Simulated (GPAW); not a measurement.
An input for GPAW 26.7.0 (CsH (Fm-3m)):

```python
import json
import numpy as np
from gpaw.mpi import world
from gpaw.response.g0w0 import G0W0

gw = G0W0('full.gpw',
    filename='gw',
    kpts=[0, 7],
    bands=(3, 7),
    ecut=60,
    nbands=68,
    integrate_gamma='WS',
    ppa=True,
    xc='rALDA',
    fxc_mode='GWG')
gw.calculate()
res = {mode: {k: v for k, v in r.items() if k != 'sigma_eskwn'}
       for mode, r in gw.all_results.items()}

if world.rank == 0:
    with open('result.json', 'w') as f:
        json.dump(res, f, default=lambda x: x.tolist())
```

The database entry behind the starting cell differs from later determinations by our own check (0.1 to 0.3 % short, probably kX units), so it need not match the best structure at ambient conditions.

```sh
mpirun -n 4 gpaw python run.py
```

The stored states that it reads are on a 4×4×4 mesh. The structure is cubic, space group Fm-3m (No. 225). The conventional cell has a = 6.376 Å, b = 6.376 Å, c = 6.376 Å, α = 90.00°, β = 90.00°, γ = 90.00°. Cs has 6 H at 3.19 Å nearest. Nearest to H lie 6 Cs at 3.19 Å. Farther neighbours are not listed.

**Question.** Estimate wall time and host memory on 4 MPI ranks of Arm Neoverse V1, shared host.

It took 45 s; on shared hardware allow 23 s to 91 s. Peak host memory was 2.2 GiB.

The screening grows as filled bands × empty bands × pairs of k points, times the square of the screening basis for the matrix.

[Paths, hosts, dates, memory and timing lines, banners, echoed tables and standing remarks are left out of the program output.]

[Logs are printed without paths, hosts, clocks, repeated set-up lines and the standing remarks that a program may print on its own settings, such as how far it seeks lower states.]

[Runs of the session that timed out or met a known fault of the program may be left out.]

[Hosts, paths, dates, database ids (printed as entryN), source tags and the programs' standing remarks are cut or masked in the printed files.]
